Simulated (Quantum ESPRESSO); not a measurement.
## Angle-resolved view of the (100) face of fcc Al (10-atom slab)

Aim: the bands that angle-resolved photoemission would see on the (100) face of fcc Al (10-atom slab), and the vacuum level.

From the literature, measured:
- Work function, clean Al(100): 4.41 eV (quoted literature experimental value). Quoted in “Microstructure, Corrosion and Mechanical Properties of TiC Particles/Al-5Mg Composite Fillers for Tungsten Arc Welding of 5083 Aluminum Alloy”, 2019, pmc:6766326.
- Band energy, surface-state band bottom at Gamma-bar, energy below Fermi level: 2.76 eV (angle-resolved UPS (He I); sputtered and annealed clean single-crystal surface; Band bottom from a parabolic fit to the photoemission dispersion; Table II credits the experimental values to ref. 10). Quoted in “Theoretical analysis of the electronic structure of the stable and metastable c(2x2) phases of Na on Al(001): Comparison with angle-resolved ultra-violet photoemission spectra”, 1998, arxiv:cond-mat/9808012.

Program: Quantum ESPRESSO 7.5. Level of theory: DFT, PBEsol, plane waves, ultrasoft GBRV pseudopotentials, scalar-relativistic. Results are calculated unless marked as measured.

### 1. The starting structure

The cell holds 10 atoms: 10 Al. Cell: a = 2.864 Å, b = 2.864 Å, c = 32.225 Å, α = 90.0°, β = 90.0°, γ = 90.0°. It derives from Al. How the cell was made: stoichiometric; both faces alike; layers: 10. Regions: L1, 1 atom (1 Al); L2, 1 atom (1 Al); L3, 1 atom (1 Al); mid, 2 atoms (2 Al); rest, 5 atoms (5 Al). Vacuum lies along c.

### 2. Relaxation

Levels and vacuum steps follow bond lengths, so the atoms are relaxed first. 4 atoms are held to stand for the bulk.

The input, relax.in:

```
&control
  calculation = 'relax'
  prefix = 'pes'
  outdir = './tmp'
  pseudo_dir = './pp'
  tprnfor = .true.
  nstep = 45
  forc_conv_thr = 0.00117
/
&system
  ibrav = 0
  nat = 10
  ntyp = 1
  ecutwfc = 40.0
  ecutrho = 200.0
  occupations = 'smearing'
  nbnd = 25
  smearing = 'fd'
  degauss = 0.00367
/
&electrons
  conv_thr = 6e-08
  mixing_beta = 0.3
  electron_maxstep = 120
  mixing_mode = 'local-TF'
/
&ions
/
ATOMIC_SPECIES
Al 26.9815 al_pbesol_v1.uspp.F.UPF
CELL_PARAMETERS angstrom
 2.863782464 0.000000000 0.000000000
 0.000000000 2.863782464 0.000000000
 0.000000000 0.000000000 32.225000000
ATOMIC_POSITIONS crystal
Al 0.000000000 0.000000000 0.782777347
Al 0.500000000 0.500000000 0.719937936
Al 0.000000000 0.000000000 0.657098526
Al 0.500000000 0.500000000 0.594259116 0 0 0
Al 0.000000000 0.000000000 0.531419705 0 0 0
Al 0.500000000 0.500000000 0.468580295 0 0 0
Al 0.000000000 0.000000000 0.405740884 0 0 0
Al 0.500000000 0.500000000 0.342901474
Al 0.000000000 0.000000000 0.280062064
Al 0.500000000 0.500000000 0.217222653
K_POINTS automatic
10 10 1 0 0 0
```

Launch:

```console
$ OMP_NUM_THREADS=1 mpirun -n 4 pw.x -nk 4 -in relax.in > relax.out
```

Output:

```text
Program PWSCF v.7.5 starts

     This program is part of the open-source Quantum ESPRESSO suite
     for quantum simulation of materials; please cite
         "P. Giannozzi et al., J. Phys.:Condens. Matter 21 395502 (2009);
         "P. Giannozzi et al., J. Phys.:Condens. Matter 29 465901 (2017);
         "P. Giannozzi et al., J. Chem. Phys. 152 154105 (2020);
          URL
     in publications or presentations arising from this work. More details at

     Parallel version (MPI & OpenMP), running on       4 processor cores
     Number of MPI processes:                 4
     Threads/MPI process:                     1

     MPI processes distributed on     1 nodes
     49228 MiB available memory on the printing compute node when the environment starts

     Current dimensions of program PWSCF are:
     Max number of different atomic species (ntypx) = 10
     Max number of k-points (npk) =  40000
     Max angular momentum in pseudopotentials (lmaxx) =  4
     Message from routine setup:
     using ibrav=0 with symmetry is DISCOURAGED, use correct ibrav instead

     K-points division:     npool     =       4
     Subspace diagonalization in iterative solution of the eigenvalue problem:
     a serial algorithm will be used

     G-vector sticks info
     --------------------
     sticks:   dense  smooth     PW     G-vecs:    dense   smooth      PW
     Sum         473     373    121                85091    60993   11019

     Using Slab Decomposition

     bravais-lattice index     =            0
     lattice parameter (alat)  =       5.4118  a.u.
     unit-cell volume          =    1783.4855 (a.u.)^3
     number of atoms/cell      =           10
     number of atomic types    =            1
     number of electrons       =        30.00
     number of Kohn-Sham states=           25
     kinetic-energy cutoff     =      40.0000  Ry
     charge density cutoff     =     200.0000  Ry
     scf convergence threshold =      6.0E-08
     mixing beta               =       0.3000
     number of iterations used =            8  local-TF  mixing
     energy convergence thresh.=      1.0E-04
     force convergence thresh. =      1.2E-03
     Exchange-correlation= SLA  PW   PSX  PSC
                           (   1   4  10   8   0   0   0)
     nstep                     =           45

     celldm(1)=   5.411765  celldm(2)=   0.000000  celldm(3)=   0.000000
     celldm(4)=   0.000000  celldm(5)=   0.000000  celldm(6)=   0.000000

     crystal axes: (cart. coord. in units of alat)
               a(1) = (   1.000000   0.000000   0.000000 )
               a(2) = (   0.000000   1.000000   0.000000 )
               a(3) = (   0.000000   0.000000  11.252601 )

     reciprocal axes: (cart. coord. in units 2 pi/alat)
               b(1) = (  1.000000  0.000000  0.000000 )
               b(2) = (  0.000000  1.000000  0.000000 )
               b(3) = (  0.000000  0.000000  0.088868 )

     PseudoPot. # 1 for Al read from file:
     ./pp/al_pbesol_v1.uspp.F.UPF
     Pseudo is Ultrasoft + core correction, Zval =  3.0
     Generated by new atomic code, or converted to UPF format
     Using radial grid of  893 points,  3 beta functions with:
                l(1) =   0
                l(2) =   1
                l(3) =   2
     Q(r) pseudized with  8 coefficients,  rinner =    0.900   0.900   0.900
                                                       0.900   0.900

     atomic species   valence    mass     pseudopotential
     Al                3.00    26.98150     Al( 1.00)

     16 Sym. Ops., with inversion, found ( 8 have fractional translation)

   Cartesian axes

     site n.     atom                  positions (alat units)
         1        Al     tau(   1) = (   0.0000000   0.0000000   8.8082808  )
         2        Al     tau(   2) = (   0.5000000   0.5000000   8.1011740  )
         3        Al     tau(   3) = (   0.0000000   0.0000000   7.3940672  )
         4        Al     tau(   4) = (   0.5000000   0.5000000   6.6869604  )
         5        Al     tau(   5) = (   0.0000000   0.0000000   5.9798536  )
         6        Al     tau(   6) = (   0.5000000   0.5000000   5.2727469  )
         7        Al     tau(   7) = (   0.0000000   0.0000000   4.5656401  )
         8        Al     tau(   8) = (   0.5000000   0.5000000   3.8585333  )
         9        Al     tau(   9) = (   0.0000000   0.0000000   3.1514265  )
        10        Al     tau(  10) = (   0.5000000   0.5000000   2.4443197  )

     number of k points=    21  Fermi-Dirac smearing, width (Ry)=  0.0037
                       cart. coord. in units 2pi/alat
        k(    1) = (   0.0000000   0.0000000   0.0000000), wk =   0.0200000
        k(    2) = (   0.0000000   0.1000000   0.0000000), wk =   0.0800000
        k(    3) = (   0.0000000   0.2000000   0.0000000), wk =   0.0800000
        k(    4) = (   0.0000000   0.3000000   0.0000000), wk =   0.0800000
        k(    5) = (   0.0000000   0.4000000   0.0000000), wk =   0.0800000
        k(    6) = (   0.0000000  -0.5000000   0.0000000), wk =   0.0400000
        k(    7) = (   0.1000000   0.1000000   0.0000000), wk =   0.0800000
        k(    8) = (   0.1000000   0.2000000   0.0000000), wk =   0.1600000
        k(    9) = (   0.1000000   0.3000000   0.0000000), wk =   0.1600000
        k(   10) = (   0.1000000   0.4000000   0.0000000), wk =   0.1600000
        k(   11) = (   0.1000000  -0.5000000   0.0000000), wk =   0.0800000
        k(   12) = (   0.2000000   0.2000000   0.0000000), wk =   0.0800000
        k(   13) = (   0.2000000   0.3000000   0.0000000), wk =   0.1600000
        k(   14) = (   0.2000000   0.4000000   0.0000000), wk =   0.1600000
        k(   15) = (   0.2000000  -0.5000000   0.0000000), wk =   0.0800000
        k(   16) = (   0.3000000   0.3000000   0.0000000), wk =   0.0800000
        k(   17) = (   0.3000000   0.4000000   0.0000000), wk =   0.1600000
        k(   18) = (   0.3000000  -0.5000000   0.0000000), wk =   0.0800000
        k(   19) = (   0.4000000   0.4000000   0.0000000), wk =   0.0800000
        k(   20) = (   0.4000000  -0.5000000   0.0000000), wk =   0.0800000
        k(   21) = (  -0.5000000  -0.5000000   0.0000000), wk =   0.0200000

     Dense  grid:    85091 G-vectors     FFT dimensions: (  30,  30, 288)

     Smooth grid:    60993 G-vectors     FFT dimensions: (  24,  24, 250)

     Estimated max dynamical RAM per process >     120.28 MB

     Estimated total dynamical RAM >     418.81 MB

     Initial potential from superposition of free atoms

     starting charge      29.9765, renormalised to      30.0000

     negative rho (up, down):  1.101E-04 0.000E+00
[...]
total energy              =     -66.55698932 Ry
     estimated scf accuracy    <          1.2E-09 Ry

     iteration #  7     ecut=    40.00 Ry     beta= 0.30
[...]
End of self-consistent calculation

[...]
k = 0.1000-0.5000 0.0000 (  7592 PWs)   bands (ev):

[...]
k = 0.2000-0.5000 0.0000 (  7564 PWs)   bands (ev):

[...]
k = 0.3000-0.5000 0.0000 (  7546 PWs)   bands (ev):

[...]
k = 0.4000-0.5000 0.0000 (  7554 PWs)   bands (ev):

[...]
k =-0.5000-0.5000 0.0000 (  7552 PWs)   bands (ev):

[...]
the Fermi energy is     3.3429 ev

!    total energy              =     -66.55698932 Ry
     estimated scf accuracy    <          8.5E-11 Ry
     smearing contrib. (-TS)   =      -0.00250543 Ry
     internal energy E=F+TS    =     -66.55448389 Ry

     The total energy is F=E-TS. E is the sum of the following terms:
     one-electron contribution =    -508.67516101 Ry
     hartree contribution      =     264.32532092 Ry
     xc contribution           =     -42.24056844 Ry
     ewald contribution        =     220.03592464 Ry

     convergence has been achieved in   7 iterations

[...]
Forces acting on atoms (cartesian axes, Ry/au):

[...]
atom    3 type  1   force =     0.00000000    0.00000000    0.00185813
     atom    4 type  1   force =     0.00000000    0.00000000   -0.00348164
     atom    5 type  1   force =     0.00000000    0.00000000   -0.00215712
     atom    6 type  1   force =     0.00000000    0.00000000    0.00215712
     atom    7 type  1   force =     0.00000000    0.00000000    0.00348164
     atom    8 type  1   force =     0.00000000    0.00000000   -0.00185813
     atom    9 type  1   force =     0.00000000    0.00000000   -0.00072226
     atom   10 type  1   force =     0.00000000    0.00000000   -0.00046103

     Total force =     0.002894     Total SCF correction =     0.000006
     Energy error            =      1.2E-05 Ry
     Gradient error          =      1.9E-03 Ry/Bohr

     number of scf cycles    =   9
     number of bfgs steps    =   8

     energy             old  =     -66.5569768314 Ry
     energy             new  =     -66.5569893195 Ry

     CASE: energy            _new < energy            _old

     new trust radius        =       0.0076694772 bohr
     new conv_thr            =       0.0000000006 Ry

ATOMIC_POSITIONS (crystal)
Al               0.0000000000        0.0000000000        0.7838147445
Al               0.5000000000        0.5000000000        0.7203009695
Al               0.0000000000        0.0000000000        0.6566790629
Al               0.5000000000        0.5000000000        0.5942591160    0   0   0
Al               0.0000000000        0.0000000000        0.5314197050    0   0   0
Al               0.5000000000        0.5000000000        0.4685802950    0   0   0
Al               0.0000000000        0.0000000000        0.4057408840    0   0   0
Al               0.5000000000        0.5000000000        0.3433209371
Al               0.0000000000        0.0000000000        0.2796990305
Al               0.5000000000        0.5000000000        0.2161852555

     XML data file
     NEW-OLD atomic charge density approx. for the potential

     negative rho (up, down):  1.658E-04 0.000E+00

     total cpu time spent up to now is      183.6 secs

     per-process dynamical memory:    95.5 Mb

     Self-consistent Calculation

     iteration #  1     ecut=    40.00 Ry     beta= 0.30
     Davidson diagonalization with overlap
     ethr =  1.00E-06,  avg # of iterations =  2.0

     Threshold (ethr) on eigenvalues was too large:
     Diagonalizing with lowered threshold

     Davidson diagonalization with overlap
     ethr =  1.74E-08,  avg # of iterations =  2.9

     negative rho (up, down):  1.652E-04 0.000E+00

     total cpu time spent up to now is      188.3 secs

     total energy              =     -66.55701100 Ry
     estimated scf accuracy    <       0.00000883 Ry

     iteration #  2     ecut=    40.00 Ry     beta= 0.30
     Davidson diagonalization with overlap
     ethr =  2.94E-08,  avg # of iterations =  1.0

     negative rho (up, down):  1.640E-04 0.000E+00

     total cpu time spent up to now is      190.4 secs

     total energy              =     -66.55701033 Ry
     estimated scf accuracy    <       0.00000465 Ry

     iteration #  3     ecut=    40.00 Ry     beta= 0.30
     Davidson diagonalization with overlap
     ethr =  1.55E-08,  avg # of iterations =  1.4

     negative rho (up, down):  1.642E-04 0.000E+00

     total cpu time spent up to now is      192.6 secs

     total energy              =     -66.55701067 Ry
     estimated scf accuracy    <       0.00000005 Ry

     iteration #  4     ecut=    40.00 Ry     beta= 0.30
     Davidson diagonalization with overlap
     ethr =  1.78E-10,  avg # of iterations =  2.3

     negative rho (up, down):  1.645E-04 0.000E+00

     total cpu time spent up to now is      195.0 secs

     total energy              =     -66.55701068 Ry
     estimated scf accuracy    <       0.00000002 Ry

     iteration #  5     ecut=    40.00 Ry     beta= 0.30
     Davidson diagonalization with overlap
     ethr =  6.90E-11,  avg # of iterations =  1.7

     negative rho (up, down):  1.644E-04 0.000E+00

     total cpu time spent up to now is      197.3 secs

     total energy              =     -66.55701069 Ry
     estimated scf accuracy    <          1.7E-09 Ry

     iteration #  6     ecut=    40.00 Ry     beta= 0.30
     Davidson diagonalization with overlap
     ethr =  5.58E-12,  avg # of iterations =  2.3

     negative rho (up, down):  1.644E-04 0.000E+00

     total cpu time spent up to now is      199.8 secs

     total energy              =     -66.55701069 Ry
     estimated scf accuracy    <          1.3E-09 Ry

     iteration #  7     ecut=    40.00 Ry     beta= 0.30
     Davidson diagonalization with overlap
     ethr =  4.47E-12,  avg # of iterations =  1.4

     negative rho (up, down):  1.637E-04 0.000E+00

     total cpu time spent up to now is      201.6 secs

     End of self-consistent calculation

[...]
k = 0.0000-0.5000 0.0000 (  7610 PWs)   bands (ev):

[...]
k = 0.1000 0.3000 0.0000 (  7655 PWs)   bands (ev):

[...]
k = 0.1000 0.4000 0.0000 (  7595 PWs)   bands (ev):

[...]
k = 0.1000-0.5000 0.0000 (  7592 PWs)   bands (ev):

[...]
8.8841

          k = 0.2000 0.2000 0.0000 (  7662 PWs)   bands (ev):

[...]
7.1095

          k = 0.2000 0.3000 0.0000 (  7620 PWs)   bands (ev):

[...]
6.7837

          k = 0.2000 0.4000 0.0000 (  7588 PWs)   bands (ev):

[...]
6.9392

          k = 0.2000-0.5000 0.0000 (  7564 PWs)   bands (ev):

[...]
7.9755

          k = 0.3000 0.3000 0.0000 (  7620 PWs)   bands (ev):

[...]
3.6401   3.8846   3.8887   4.4407   4.4802   5.1166   5.4513   5.9634
     6.0587

          k = 0.3000 0.4000 0.0000 (  7592 PWs)   bands (ev):

    -3.2903  -3.0357  -2.5962  -2.0446  -1.3476  -0.4805   0.1151   0.3469
     0.5368   0.7936   1.3444   1.6333   2.0200   2.8135   2.9268   3.7449
     3.8444   4.0898   4.4069   4.5087   4.8509   5.0153   5.1634   5.7107
     6.1605

          k = 0.3000-0.5000 0.0000 (  7546 PWs)   bands (ev):

    -1.7311  -1.7311  -1.4794  -1.4794  -1.0455  -1.0455  -0.5028  -0.5028
     0.1977   0.1977   1.0637   1.0637   2.0489   2.0489   3.1387   3.1387
     4.3697   4.3697   5.2278   5.2278   5.5379   5.5379   5.8326   5.8340
     5.9480

          k = 0.4000 0.4000 0.0000 (  7570 PWs)   bands (ev):

    -2.0783  -1.8258  -1.3897  -0.8432  -0.1532   0.7060   0.7819   1.0258
     1.4480   1.6845   1.9742   2.1238
```

The job ended after 5.6 min (4 MPI ranks of Arm Neoverse V1, shared host; 22 min of CPU time).

Step by step:

```
step  energy less that of the first step (eV)  largest force (eV/Å)
   1                                   0.0000                0.0808
   2                                  -0.0005                0.0763
   3                                  -0.0010                0.0714
   4                                  -0.0016                0.0643
   5                                  -0.0023                0.0668
   6                                  -0.0029                0.0782
   7                                  -0.0032                0.0896
   8                                  -0.0034                0.0903
   9                                  -0.0035                0.0895
  10                                  -0.0038                0.0867
  11                                  -0.0043                0.0806
  12                                  -0.0049                0.0696
  13                                  -0.0056                0.0503
  14                                  -0.0060                0.0447
  15                                  -0.0061                0.0441
  16                                  -0.0063                0.0442
```

The atoms that moved most (Å):

```
atom     dx     dy      dz  length
 Al1  0.000  0.000   0.078   0.078
Al10  0.000  0.000  -0.078   0.078
 Al2  0.000  0.000   0.047   0.047
 Al9  0.000  0.000  -0.047   0.047
 Al3  0.000  0.000   0.017   0.017
 Al8  0.000  0.000  -0.017   0.017
```

Numbers from this step:

- free energy: -905.5567 eV
- Fermi energy: 3.361 eV

The relaxation ends 0.6 meV an atom lower, with a reported largest force of 0.044 eV/Å.

(Continued in part 2 of 6.)

[Logs are printed without paths, hosts, clocks, repeated set-up lines and the standing remarks that a program may print on its own settings, such as how far it seeks lower states.]

[Hosts, paths, dates, database ids (printed as entryN), source tags and the programs' standing remarks are cut or masked in the printed files.]

[Maps of the electrostatic potential energy from the unnamed code leave out the sawtooth potential of an applied field or a dipole correction, so their vacuum need not be flat; work functions include it.]
